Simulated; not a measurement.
## CsPbCl3: what the settings do to the optical spectrum

How far do the settings move the optical read-outs of CsPbCl3?

Calculated with an electronic-structure code; DFT, PBEsol, plane-wave PAW, default files, scalar-relativistic, independent-particle optical response without local fields.

## (1) The starting structure

It takes space group Pm-3m (No. 221, cubic). The conventional cell has a = 5.605 Å, b = 5.605 Å, c = 5.605 Å, α = 90.00°, β = 90.00°, γ = 90.00°. Pb has 6 Cl at 2.80 Å nearest. Nearest to Cs lie 12 Cl at 3.96 Å. Cl has 2 Pb at 2.80 Å and 4 Cs at 3.96 Å nearest. Farther neighbours and most contacts between anions are not listed.

Structure file:

```cif
data_structure
_symmetry_space_group_name_H-M 'Pm-3m'
_symmetry_Int_Tables_number 221
_cell_length_a 5.6050
_cell_length_b 5.6050
_cell_length_c 5.6050
_cell_angle_alpha 90.000
_cell_angle_beta 90.000
_cell_angle_gamma 90.000
_cell_volume 176.09
loop_
_atom_site_label
_atom_site_type_symbol
_atom_site_symmetry_multiplicity
_atom_site_Wyckoff_symbol
_atom_site_fract_x
_atom_site_fract_y
_atom_site_fract_z
_atom_site_occupancy
Pb1 Pb 1 b 0.50000 0.50000 0.50000 1
Cs1 Cs 1 a 0.00000 0.00000 0.00000 1
Cl1 Cl 3 c 0.50000 0.00000 0.50000 1
```

## (2) Spectrum

The spectrum is a sum over vertical transitions between filled and empty bands at the fixed density, so many empty bands are needed.

The input, input.yaml:

```yaml
crystal:
  lattice:
    - [5.605, 0.0, 0.0]
    - [0.0, 5.605, 0.0]
    - [0.0, 0.0, 5.605]
  atoms:
    - { symbol: Pb, position: [0.5, 0.5, 0.5] }
    - { symbol: Cs, position: [0.0, 0.0, 0.0] }
    - { symbol: Cl, position: [0.5, 0.0, 0.5] }
    - { symbol: Cl, position: [0.0, 0.5, 0.5] }
    - { symbol: Cl, position: [0.5, 0.5, 0.0] }
kpoints:
  mp_grid: { grid: [5, 5, 5] }
scf:
  occupations: { method: fixed }
hamiltonian:
  xc: pbesol
  pseudopotentials: { kind: paw }
output:
  optics:
    e_range: [0, 14]
    de: 0.05
    sigma: 0.1
    nscf_kmesh: { grid: [4, 4, 4] }
    bands: { spectra_wanted_up_to: 14 }
```

Command:

```sh
dft run input.yaml --threads 4 --pin off --max-ram 8192MiB --backend cpu --events-out ev --progress --plain --runs-dir out
```

Numbers of over 12 decimals in the logs are rounded to 6 here.

The log of the run:

```text
[...]
Crystal: 5 atoms, lattice volume = 176.087 Å³
Basis set: ecut = 420 eV, 3407 PW (Γ)
Bands: 27, of which v1, the nominal top of the filled ones, is band 22 counted from 1 (21 counted from 0)
[...]
Space group: Pm-3m (ITA 221), of the structure as read, at distance tolerance 5.6e-5 Å
k-points: 10 of 125
[...]
preconditioner: auto → Resta (q_TF=auto, 2.165 Å⁻¹)  ε∞=2.9  [insulator: Δε(μ)=2.810 eV  Ē_g=13.117 eV  n_scr=26 (ndim 8)  ℏωp=18.1 eV  f_vac=0.062  ε∞_Penn≈2.9]
[...]
SCF 1 converged in 9 iterations: F = -20530.632134 eV  dr2 = 8.90e-13
[...]
SCF converged after 9 iterations
Free energy (F): -20530.632134 eV
[...]
Fermi energy:    3.395484 eV
[...]
(head of the table of spectra)
# eps_inf(xx yy zz) = 4.450451 4.450451 4.450451
# eps_inf_bands = all
# eps_inf_summed_bands(xx yy zz) = 4.393954 4.393954 4.393954
# eps_inf_completed(xx yy zz) = 4.450451 4.450451 4.450451
# k_sum = mesh_cells
# eps2_relative_error = 0.0026
# eps_inf_relative_error = 0.0044
# f_sum_n_eff(xx yy zz) = 32.716401 32.716401 32.716401 of n_electrons = 44.000000
# f_sum_n_eff_momentum_only(xx yy zz) = 35.566772 35.566772 35.566772
# n_bands = 72
# n_bands_set_by = photon_energy
# valid_up_to_ev = 19.616083
# evaluated_top_ev = 42.400000
# all_electron_strengths = true
# band_completion = completed
# lanczos_steps = 6
# wanted_up_to_ev = 14.000000
# change_inside_cells = 0.0002 (estimated)
```

It took 23 s on 4 threads of Intel Xeon at 2.50GHz (Skylake/Cascade Lake), shared host; peak memory 1 GiB.

Read-outs, printed or worked out from the files:

```
electronic dielectric constant ε∞, mean over x, y and z (by symmetry where fewer were run)                                                          : 4.450
absorption onset, first axis (α over 10⁴ cm⁻¹, or the direct gap if that lies higher)                                                               : 1.838 eV
main peak of Im epsilon, first axis                                                                                                                 : 7.884 eV
photocurrent from vertical transitions in a film 500 nm thick on a perfect mirror (two passes), AM1.5G, no front reflection, all carriers collected : 18.22 mA/cm²
least direct gap on the mesh                                                                                                                        : 1.802 eV
bands summed                                                                                                                                        : 72
spectra valid up to                                                                                                                                 : 19.62 eV
program's estimate of the k-sum error in Im epsilon                                                                                                 : 0.26 %
electrons in the f-sum                                                                                                                              : 32.72
```

The Im ε, any direction has structure finer than the step of the table below, so its rows give means over 0.25 eV, whole bins alone (the curve runs from 0 to 14 eV). Peaks (eV: height): 4.600: 3.85, 7.100: 2.58, 7.900: 4.17, 10.850: 3.75, 12.050: 2.46, 13.250: 3.47, 13.750: 3.53.

The Im ε, any direction by photon energy; means over each step:

photon energy (eV), Im ε, any direction and a bar:
```
     1.50       0.00 
     1.75       0.11 #
     2.00       0.59 #####
     2.25       0.93 #######
     2.50       1.24 ##########
     2.75       1.62 #############
     3.00       2.22 ##################
     3.25       3.25 ##########################
     3.50       3.39 ###########################
     3.75       3.24 ##########################
     4.00       3.27 ##########################
     4.25       3.52 ############################
     4.50       3.73 ##############################
     4.75       3.56 ############################
     5.00       3.46 ###########################
     5.25       3.58 ############################
     5.50       2.86 #######################
     5.75       2.48 ####################
     6.00       2.49 ####################
     6.25       2.59 #####################
     6.50       2.21 #################
     6.75       1.74 ##############
     7.00       2.39 ###################
     7.25       2.27 ##################
     7.50       2.10 #################
     7.75       3.34 ##########################
     8.00       3.78 ##############################
     8.25       3.15 #########################
     8.50       2.60 #####################
     8.75       2.24 ##################
     9.00       2.11 #################
     9.25       1.64 #############
     9.50       1.42 ###########
     9.75       1.79 ##############
    10.00       1.75 ##############
    10.25       1.78 ##############
    10.50       2.48 ####################
    10.75       3.47 ############################
    11.00       3.11 #########################
    11.25       2.01 ################
    11.50       1.94 ###############
    11.75       2.09 #################
    12.00       2.35 ###################
    12.25       2.01 ################
    12.50       2.19 #################
    12.75       2.43 ###################
    13.00       2.58 ####################
    13.25       3.21 #########################
    13.50       2.80 ######################
    13.75       3.30 ##########################
```

## (3) Scissors of 0.4 eV

The gap is opened by hand; the transitions move up and the static response falls.

input.yaml, as its differences from that of step 2:

```diff
@@ -23,2 +23,3 @@
     sigma: 0.1
+    scissors: 0.4
     nscf_kmesh: { grid: [4, 4, 4] }
```

The log of the run:

```text
[...]
Crystal: 5 atoms, lattice volume = 176.087 Å³
Basis set: ecut = 420 eV, 3407 PW (Γ)
Bands: 27, of which v1, the nominal top of the filled ones, is band 22 counted from 1 (21 counted from 0)
[...]
k-points: 10 of 125
[...]
SCF 1 converged in 9 iterations: F = -20530.632134 eV  dr2 = 8.90e-13
[...]
SCF converged after 9 iterations
Free energy (F): -20530.632134 eV
[...]
Fermi energy:    3.395484 eV
[...]
(head of the table of spectra)
# eps_inf(xx yy zz) = 4.213471 4.213471 4.213471
# eps_inf_bands = all
# eps_inf_summed_bands(xx yy zz) = 4.155694 4.155694 4.155694
# eps_inf_completed(xx yy zz) = 4.213471 4.213471 4.213471
# k_sum = mesh_cells
# eps2_relative_error = 0.0026
# eps_inf_relative_error = 0.0044
# f_sum_n_eff(xx yy zz) = 32.533326 32.533326 32.533326 of n_electrons = 44.000000
# f_sum_n_eff_momentum_only(xx yy zz) = 35.403619 35.403619 35.403619
# n_bands = 71
# n_bands_set_by = photon_energy
# valid_up_to_ev = 19.378642
# evaluated_top_ev = 42.750000
# all_electron_strengths = true
# band_completion = completed
# lanczos_steps = 6
# wanted_up_to_ev = 14.000000
# change_inside_cells = 0.0001 (estimated)
```

Elapsed: 27 s, on 4 threads; peak memory 1 GiB; 95 s of CPU time.

Read-outs, printed or worked out from the files:

```
electronic dielectric constant ε∞, mean over x, y and z (by symmetry where fewer were run)                                                          : 4.213
absorption onset, first axis (α over 10⁴ cm⁻¹, or the direct gap if that lies higher)                                                               : 2.221 eV
main peak of Im epsilon, first axis                                                                                                                 : 8.284 eV
photocurrent from vertical transitions in a film 500 nm thick on a perfect mirror (two passes), AM1.5G, no front reflection, all carriers collected : 9.965 mA/cm²
least direct gap on the mesh                                                                                                                        : 2.202 eV
bands summed                                                                                                                                        : 71
spectra valid up to                                                                                                                                 : 19.38 eV
electrons in the f-sum                                                                                                                              : 32.53
```

The Im ε has structure finer than the step of the table below, so its rows give means over 0.25 eV, whole bins alone (the curve runs from 0 to 14 eV). Peaks (eV: height): base run 4.600: 3.85, 7.100: 2.58, 7.900: 4.17, 10.850: 3.75, 12.050: 2.46, 13.250: 3.47, 13.750: 3.53; scissors of 0.4 eV 5.000: 3.85, 7.500: 2.58, 8.300: 4.17, 11.250: 3.75, 12.450: 2.46, 13.650: 3.47.

The runs together. Im ε against photon energy; means over each step:

```
photon energy (eV)  base run  scissors of 0.4 eV
              1.50    2.0e-4                   0
              1.75     0.109                   0
              2.00     0.591             0.00611
              2.25     0.931               0.287
              2.50      1.24               0.744
              2.75      1.62                1.05
              3.00      2.22                1.37
              3.25      3.25                1.82
              3.50      3.39                2.62
              3.75      3.24                3.44
              4.00      3.27                3.32
              4.25      3.52                3.22
              4.50      3.73                3.37
              4.75      3.56                3.59
              5.00      3.46                3.76
              5.25      3.58                3.41
              5.50      2.86                3.62
              5.75      2.48                3.30
              6.00      2.49                2.65
              6.25      2.59                2.46
              6.50      2.21                2.52
              6.75      1.74                2.56
              7.00      2.39                1.88
              7.25      2.27                1.95
              7.50      2.10                2.49
              7.75      3.34                2.11
              8.00      3.78                2.36
              8.25      3.15                3.88
              8.50      2.60                3.42
              8.75      2.24                3.05
              9.00      2.11                2.31
              9.25      1.64                2.27
              9.50      1.42                1.92
              9.75      1.79                1.47
             10.00      1.75                1.55
             10.25      1.78                1.84
             10.50      2.48                1.69
             10.75      3.47                1.98
             11.00      3.11                2.92
             11.25      2.01                3.60
             11.50      1.94                2.55
             11.75      2.09                1.91
             12.00      2.35                1.99
             12.25      2.01                2.19
             12.50      2.19                2.31
             12.75      2.43                1.96
             13.00      2.58                2.38
             13.25      3.21                2.42
             13.50      2.80                2.83
             13.75      3.30                3.10
```

ε∞ goes from 4.45 to 4.21, the least direct gap goes from 1.80 to 2.20 eV, the onset goes from 1.84 to 2.22 eV and the main peak goes from 7.88 to 8.28 eV, at about the same cost.

## (4) Scissors of 0.8 eV

A scissors shift moves all empty bands up rigidly, as a cheap stand-in for the quasiparticle correction.

input.yaml, as its differences from that of step 3:

```diff
@@ -23,3 +23,3 @@
     sigma: 0.1
-    scissors: 0.4
+    scissors: 0.8
     nscf_kmesh: { grid: [4, 4, 4] }
```

The log of the run:

```text
[...]
Crystal: 5 atoms, lattice volume = 176.087 Å³
Basis set: ecut = 420 eV, 3407 PW (Γ)
Bands: 27, of which v1, the nominal top of the filled ones, is band 22 counted from 1 (21 counted from 0)
[...]
k-points: 10 of 125
[...]
SCF 1 converged in 9 iterations: F = -20530.632134 eV  dr2 = 8.90e-13
[...]
SCF converged after 9 iterations
Free energy (F): -20530.632134 eV
[...]
Fermi energy:    3.395484 eV
[...]
(head of the table of spectra)
# eps_inf(xx yy zz) = 4.014688 4.014688 4.014688
# eps_inf_bands = all
# eps_inf_summed_bands(xx yy zz) = 3.948095 3.948095 3.948095
# eps_inf_completed(xx yy zz) = 4.014688 4.014688 4.014688
# k_sum = mesh_cells
# eps2_relative_error = 0.0028
# eps_inf_relative_error = 0.0043
# f_sum_n_eff(xx yy zz) = 31.705043 31.705043 31.705043 of n_electrons = 44.000000
# f_sum_n_eff_momentum_only(xx yy zz) = 34.511289 34.511289 34.511289
# n_bands = 66
# n_bands_set_by = photon_energy
# valid_up_to_ev = 18.858819
# evaluated_top_ev = 41.650000
# all_electron_strengths = true
# band_completion = completed
# lanczos_steps = 7
# wanted_up_to_ev = 14.000000
# change_inside_cells = 0.0003 (estimated)
```

Elapsed: 22 s, on 4 threads; peak memory 1.1 GiB.

This step gave:

| Quantity | Value |
| --- | --- |
| electronic dielectric constant ε∞, mean over x, y and z (by symmetry where fewer were run) | 4.015 |
| absorption onset, first axis (α over 10⁴ cm⁻¹, or the direct gap if that lies higher) | 2.608 eV |
| main peak of Im epsilon, first axis | 8.684 eV |
| photocurrent from vertical transitions in a film 500 nm thick on a perfect mirror (two passes), AM1.5G, no front reflection, all carriers collected | 4.741 mA/cm² |
| least direct gap on the mesh | 2.602 eV |
| bands summed | 66 |
| spectra valid up to | 18.86 eV |
| program's estimate of the k-sum error in Im epsilon | 0.28 % |
| electrons in the f-sum | 31.71 |

The Im ε has structure finer than the step of the table below, so its rows give means over 0.5 eV, whole bins alone (the curve runs from 0 to 14 eV). Peaks (eV: height): base run 4.60: 3.85, 7.10: 2.58, 7.90: 4.17, 10.85: 3.75, 12.05: 2.46, 13.25: 3.47, 13.75: 3.53; scissors of 0.8 eV 5.40: 3.85, 7.90: 2.58, 8.70: 4.17, 11.65: 3.75, 12.85: 2.46.

The runs together. Table of Im ε by photon energy; means over each step:

```
photon energy (eV)  base run  scissors of 0.8 eV
               1.0         0                   0
               1.5   0.00497                   0
               2.0     0.559                   0
               2.5      1.25               0.118
               3.0      2.30               0.865
               3.5      3.38                1.55
               4.0      3.31                2.97
               4.5      3.68                3.28
               5.0      3.52                3.46
               5.5      2.91                3.60
               6.0      2.50                3.48
               6.5      2.17                2.58
               7.0      2.25                2.55
               7.5      2.28                1.91
               8.0      3.65                2.32
               8.5      2.64                3.03
               9.0      2.07                3.30
               9.5      1.51                2.31
              10.0      1.76                1.73
              10.5      2.53                1.67
              11.0      3.00                1.81
              11.5      1.95                3.21
              12.0      2.24                2.30
              12.5      2.19                2.06
              13.0      2.67                2.15
              13.5      3.04                2.38
```

ε∞ goes from 4.45 to 4.01, the least direct gap goes from 1.80 to 2.60 eV, the onset goes from 1.84 to 2.61 eV and the main peak goes from 7.88 to 8.68 eV, at about the same cost.

## (5) Scissors of 1.2 eV

input.yaml, as its differences from that of step 4:

```diff
@@ -23,3 +23,3 @@
     sigma: 0.1
-    scissors: 0.8
+    scissors: 1.2
     nscf_kmesh: { grid: [4, 4, 4] }
```

The log of the run:

```text
[...]
Crystal: 5 atoms, lattice volume = 176.087 Å³
Basis set: ecut = 420 eV, 3407 PW (Γ)
Bands: 27, of which v1, the nominal top of the filled ones, is band 22 counted from 1 (21 counted from 0)
[...]
k-points: 10 of 125
[...]
SCF 1 converged in 9 iterations: F = -20530.632134 eV  dr2 = 8.90e-13
[...]
SCF converged after 9 iterations
Free energy (F): -20530.632134 eV
[...]
Fermi energy:    3.395484 eV
[...]
(head of the table of spectra)
# eps_inf(xx yy zz) = 3.843589 3.843589 3.843589
# eps_inf_bands = all
# eps_inf_summed_bands(xx yy zz) = 3.777691 3.777691 3.777691
# eps_inf_completed(xx yy zz) = 3.843589 3.843589 3.843589
# k_sum = mesh_cells
# eps2_relative_error = 0.0028
# eps_inf_relative_error = 0.0043
# f_sum_n_eff(xx yy zz) = 31.705043 31.705043 31.705043 of n_electrons = 44.000000
# f_sum_n_eff_momentum_only(xx yy zz) = 34.511289 34.511289 34.511289
# n_bands = 66
# n_bands_set_by = photon_energy
# valid_up_to_ev = 19.258819
# evaluated_top_ev = 42.050000
# all_electron_strengths = true
# band_completion = completed
# lanczos_steps = 7
# wanted_up_to_ev = 14.000000
# change_inside_cells = 0.0003 (estimated)
```

Wall time 30 s (4 threads); peak memory 0.99 GiB; 1.8 min of CPU time.

Numbers from this step:

- electronic dielectric constant ε∞, mean over x, y and z (by symmetry where fewer were run): 3.844
- absorption onset, first axis (α over 10⁴ cm⁻¹, or the direct gap if that lies higher): 3.002 eV
- main peak of Im epsilon, first axis: 9.084 eV
- photocurrent from vertical transitions in a film 500 nm thick on a perfect mirror (two passes), AM1.5G, no front reflection, all carriers collected: 1.749 mA/cm²
- least direct gap on the mesh: 3.002 eV
- spectra valid up to: 19.26 eV

The Im ε has structure finer than the step of the table below, so its rows give means over 0.5 eV, whole bins alone (the curve runs from 0 to 14 eV). Peaks (eV: height): base run 4.60: 3.85, 7.10: 2.58, 7.90: 4.17, 10.85: 3.75, 12.05: 2.46, 13.25: 3.47, 13.75: 3.53; scissors of 1.2 eV 5.80: 3.85, 8.30: 2.58, 9.10: 4.17, 12.05: 3.75, 13.25: 2.46, 13.85: 2.52.

The runs together. Im ε against photon energy; means over each step:

```
photon energy (eV)  base run  scissors of 1.2 eV
               1.0         0                   0
               1.5   0.00497                   0
               2.0     0.559                   0
               2.5      1.25                   0
               3.0      2.30               0.239
               3.5      3.38               0.991
               4.0      3.31                1.74
               4.5      3.68                3.20
               5.0      3.52                3.25
               5.5      2.91                3.55
               6.0      2.50                3.54
               6.5      2.17                3.37
               7.0      2.25                2.50
               7.5      2.28                2.50
               8.0      3.65                1.96
               8.5      2.64                2.24
               9.0      2.07                3.38
               9.5      1.51                3.05
              10.0      1.76                2.22
              10.5      2.53                1.59
              11.0      3.00                1.74
              11.5      1.95                1.95
              12.0      2.24                3.35
              12.5      2.19                2.06
              13.0      2.67                2.16
              13.5      3.04                2.10
```

ε∞ goes from 4.45 to 3.84, the least direct gap goes from 1.80 to 3.00 eV, the onset goes from 1.84 to 3.00 eV and the main peak goes from 7.88 to 9.08 eV, at 1.3 times the base run's time.

[end of part 1 of 2]

[Logs are printed without paths, hosts, clocks, repeated set-up lines and the standing remarks that a program may print on its own settings, such as how far it seeks lower states.]

[Hosts, paths, dates, database ids (printed as entryN), source tags and the programs' standing remarks are cut or masked in the printed files.]
